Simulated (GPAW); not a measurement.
## TiO2 (Anatase): converging an optical spectrum

Aim: the k-mesh of the sum at mesh points that the static response and the spectrum of TiO2 (Anatase) need.

Program: GPAW 26.7.0. Level of theory: DFT, PBE, plane-wave PAW (GPAW data sets), scalar-relativistic, RPA, optical limit. Results are calculated unless marked as measured.

Report form: the programs' logs are mostly left out.

## (1) Starting point

Symmetry: I4_1/amd, No. 141, tetragonal system. Conventional cell: a = 3.784 Å, b = 3.784 Å, c = 9.515 Å, α = 90.00°, β = 90.00°, γ = 90.00°. Ti has 6 O at 1.93 to 1.98 Å nearest. Nearest to O lie 3 Ti at 1.93 to 1.98 Å. Farther neighbours and most contacts between anions are not listed.

Coordinates:

```cif
data_structure
_symmetry_space_group_name_H-M 'P 1'
_symmetry_Int_Tables_number 1
_cell_length_a 5.4582
_cell_length_b 5.4582
_cell_length_c 5.4582
_cell_angle_alpha 139.435
_cell_angle_beta 139.435
_cell_angle_gamma 58.713
_cell_volume 68.13
loop_
_atom_site_label
_atom_site_type_symbol
_atom_site_fract_x
_atom_site_fract_y
_atom_site_fract_z
_atom_site_occupancy
Ti1 Ti 0.75000 0.25000 0.50000 1
Ti2 Ti 0.00000 0.00000 0.00000 1
O3 O 0.79190 0.79190 0.00000 1
O4 O 0.54190 0.04190 0.50000 1
O5 O 0.95810 0.45810 0.50000 1
O6 O 0.20810 0.20810 0.00000 1
```

## (2) Ground state

The self-consistent density comes first; it also tells whether there is a gap, which decides the occupations and the need for a Drude term.

Input file gs.py:

```python
from ase import Atoms
from ase.dft.bandgap import bandgap
from gpaw import GPAW, PW, FermiDirac

atoms = Atoms(['Ti', 'Ti', 'O', 'O', 'O', 'O'],
              cell=[[-1.892100000000, 1.892100000000, 4.757300000000],
                    [1.892100000000, -1.892100000000, 4.757300000000],
                    [1.892100000000, 1.892100000000, -4.757300000000]],
              scaled_positions=[[0.750000000000, 0.250000000000, 0.500000000000],
                                [0.000000000000, 0.000000000000, 0.000000000000],
                                [0.791900000000, 0.791900000000, 0.000000000000],
                                [0.541900000000, 0.041900000000, 0.500000000000],
                                [0.958100000000, 0.458100000000, 0.500000000000],
                                [0.208100000000, 0.208100000000, 0.000000000000]],
              pbc=[True, True, True])
atoms.calc = GPAW(mode=PW(550), xc='PBE', kpts={'size': (9, 9, 9), 'gamma': True},
                  occupations=FermiDirac(0.05), maxiter=150, txt='gs.txt')
print('energy (eV)', atoms.get_potential_energy())
print('Fermi level (eV)', atoms.calc.get_fermi_level())
print('valence electrons', atoms.calc.get_number_of_electrons())
print('gap (eV)', bandgap(atoms.calc, output=None)[0])
print('direct gap (eV)', bandgap(atoms.calc, direct=True, output=None)[0])
atoms.calc.write('gs.gpw')
```

Launch:

```sh
$ OMP_NUM_THREADS=1 python gs.py
```

Wall time 3.2 min (1 thread of Arm Neoverse V1, shared host); peak memory 0.29 GiB.

There is a gap, 2.13 eV on this mesh (points off the mesh can give less), so no carriers' term is needed.

## (3) Bands on a coarser mesh, 5×5×5

The response needs many more empty bands than the density does.

Input file nscf.py:

```python
from ase.dft.bandgap import bandgap
from gpaw import GPAW, FermiDirac

calc = GPAW('gs.gpw').fixed_density(kpts={'size': (5, 5, 5), 'gamma': True}, nbands=68, convergence={'bands': 62},
                                    occupations=FermiDirac(0.001), txt='nscf.txt')
print('gap (eV)', bandgap(calc, output=None)[0])
print('direct gap (eV)', bandgap(calc, direct=True, output=None)[0])
print('top band over the Fermi level (eV)', min(calc.get_eigenvalues(kpt=k)[61] for k in range(len(calc.get_ibz_k_points()))) - calc.get_fermi_level())
calc.write('full.gpw', mode='all')
```

Launch:

```sh
$ OMP_NUM_THREADS=1 python nscf.py
```

Elapsed: 1.8 min, on 1 thread; peak memory 0.26 GiB.

## (4) Spectrum

A change of the response mesh tests the sum over the zone.

Input file df.py:

```python
from gpaw.response.df import DielectricFunction

df = DielectricFunction('full.gpw', frequencies={'type': 'nonlinear', 'domega0': 0.03, 'omega2': 8},
                        ecut=70,
                        eta=0.12,
                        nbands=62,
                        txt='df.txt')
for direction in ['x']:
    df.get_dielectric_function(xc='RPA', direction=direction, filename=f'df_{direction}.csv')
```

Launch:

```sh
$ OMP_NUM_THREADS=1 python df.py
```

Run time: 24 s. Hardware: 1 thread; peak memory 0.51 GiB.

The Im ε, E ∥ x has structure finer than the step of the table below, so its rows give means over 0.5 eV, whole bins alone (the curve runs from 0 to 14.0 eV). Peaks (eV: height): 2.55: 2.82, 4.20: 8.91, 4.93: 8.13, 6.44: 6.48, 6.87: 7.37, 8.77: 4.19.

Sum at mesh points, not converged in k; values under the direct gap are tails of Lorentzian lines. The Im ε, E ∥ x by photon energy; means over each step:

```
photon energy (eV)  Im ε, E ∥ x
               0.5       0.0284
               1.0       0.0647
               1.5        0.128
               2.0        0.339
               2.5         1.94
               3.0         1.76
               3.5         5.48
               4.0         7.50
               4.5         6.56
               5.0         7.47
               5.5         5.95
               6.0         3.99
               6.5         5.35
               7.0         5.82
               7.5         4.03
               8.0         3.24
               8.5         3.22
               9.0         3.75
               9.5         1.56
              10.0         1.34
              10.5         1.25
              11.0         1.11
              11.5         1.01
              12.0        0.968
              12.5         1.01
              13.0        0.795
              13.5        0.817
```

## (5) K-mesh of the sum at mesh points

A plain sum over mesh points converges slowly, because sharp features of the joint density of states are sampled at few places.

df.py is that of step 4.

Each run of this series follows a band step on its own mesh, and only the first axis is run.

```
k-mesh of the sum at mesh points  electronic dielectric constant ε∞ along x  against the last (%)  curve against the last (%)     time  memory (GiB)
                           5×5×5                                      6.075                 +1.13                        13.8  2.2 min          0.51
                           6×6×6                                       6.01                 +0.05                        13.2  3.6 min          0.52
                           7×7×7                                      6.006                 -0.01                        11.5  4.7 min          0.52
                           9×9×9                                      6.008                 +0.02                         5.4  8.9 min          0.53
                        10×10×10                                      6.007                 +0.00                         0.0   12 min          0.53
```

The curve's departure is the area between Im ε of a run and of the last, over the area under the last, as far as both reach. Times are for 1 thread of Arm Neoverse V1, shared host, the bands' step included.

The Im ε has structure finer than the step of the table below, so its rows give means over 0.25 eV, whole bins alone (the curve runs from 0 to 14.0 eV). Peaks (eV: height): 5×5×5 2.547: 2.82, 4.200: 8.91, 4.934: 8.13, 6.441: 6.48, 6.875: 7.37, 8.767: 4.19; 7×7×7 3.893: 7.76, 4.607: 7.75, 6.875: 6.09, 7.966: 5.65; 10×10×10 4.200: 8.02, 5.029: 8.01, 7.438: 6.20.

The runs together. The Im ε by photon energy; means over each step:

```
photon energy (eV)   5×5×5   7×7×7  10×10×10
              0.25  0.0137  0.0129    0.0129
              0.50  0.0282  0.0266    0.0264
              0.75  0.0445  0.0418    0.0415
              1.00  0.0640  0.0597    0.0591
              1.25  0.0892  0.0821    0.0811
              1.50   0.125   0.113     0.111
              1.75   0.183   0.159     0.154
              2.00   0.307   0.248     0.231
              2.25   0.779   0.529     0.437
              2.50    2.40    1.46      1.11
              2.75    1.67    1.40      2.12
              3.00    1.44    2.85      2.65
              3.25    3.58    3.48      3.28
              3.50    5.53    4.48      4.86
              3.75    6.51    7.17      6.82
              4.00    7.36    7.13      7.65
              4.25    8.14    7.32      7.80
              4.50    6.06    7.63      6.72
              4.75    6.95    7.36      6.79
              5.00    7.68    7.15      7.83
              5.25    6.98    6.89      6.91
              5.50    6.12    5.23      5.53
              5.75    4.61    4.44      4.22
              6.00    3.85    4.21      3.96
              6.25    4.34    4.60      4.11
              6.50    5.85    4.51      4.79
              6.75    5.61    5.67      5.19
              7.00    6.01    5.39      5.50
              7.25    4.80    4.52      5.53
              7.50    4.06    4.30      5.84
              7.75    3.31    4.79      4.39
              8.00    3.23    5.43      3.78
              8.25    3.16    4.02      3.22
              8.50    2.97    2.50      2.59
              8.75    3.96    2.22      2.86
              9.00    3.90    2.46      2.73
              9.25    2.57    2.18      2.28
              9.50    1.47    1.71      2.09
              9.75    1.27    1.93      1.56
             10.00    1.36    1.75      1.52
             10.25    1.31    1.40      1.43
             10.50    1.29    1.19      1.23
             10.75    1.15    1.07      1.14
             11.00    1.12    1.07      1.08
             11.25    1.09   0.977     0.978
             11.50   0.967   0.995      1.03
             11.75   0.991    1.04     0.935
             12.00   0.904    1.01      1.06
             12.25    1.07    1.08      1.05
             12.50    1.01   0.899     0.931
             12.75   0.889   0.842     0.868
             13.00   0.767   0.872     0.816
             13.25   0.809   0.787     0.818
             13.50   0.811   0.830     0.833
             13.75   0.841   0.859     0.832
```

From 6×6×6 on, the result stays within 1 % of the last run, at 29 % of its time. The curve still moves by 5 % between the last two runs.

## (6) Outcome

```yaml
k_mesh_of_the_sum_at_mesh_points: 6×6×6 (6.010, 3.6 min)
```

Settings that hold the static response within 1 %: k-mesh of the sum at mesh points: 6×6×6. The cheapest run is off by 1.1 %. The other settings weren't varied here. Convergence concerns the numerics only. Excitons and phonon-assisted transitions are missing; PBE gaps are as a rule too small, which pulls the onset down and ε∞ up. In this version of GPAW the matrix elements of the optical limit are incomplete, which can lower ε − 1 by up to a tenth where first-row anions or d states rule, and shift it by more in d metals. In the base run the sum runs over mesh points 0.47 Å⁻¹ apart with no interpolation, so peaks are partly noise of the mesh and static values carry its error. Besides steps told in other documents, this task had 2 steps that ran out of time; those not told in a step above aren't shown.

[Machine, clock and banner lines and Python warnings are left out of the logs.]

[Logs are printed without paths, hosts, clocks, repeated set-up lines and the standing remarks that a program may print on its own settings, such as how far it seeks lower states.]

[Hosts, paths, dates, database ids (printed as entryN), source tags and the programs' standing remarks are cut or masked in the printed files.]
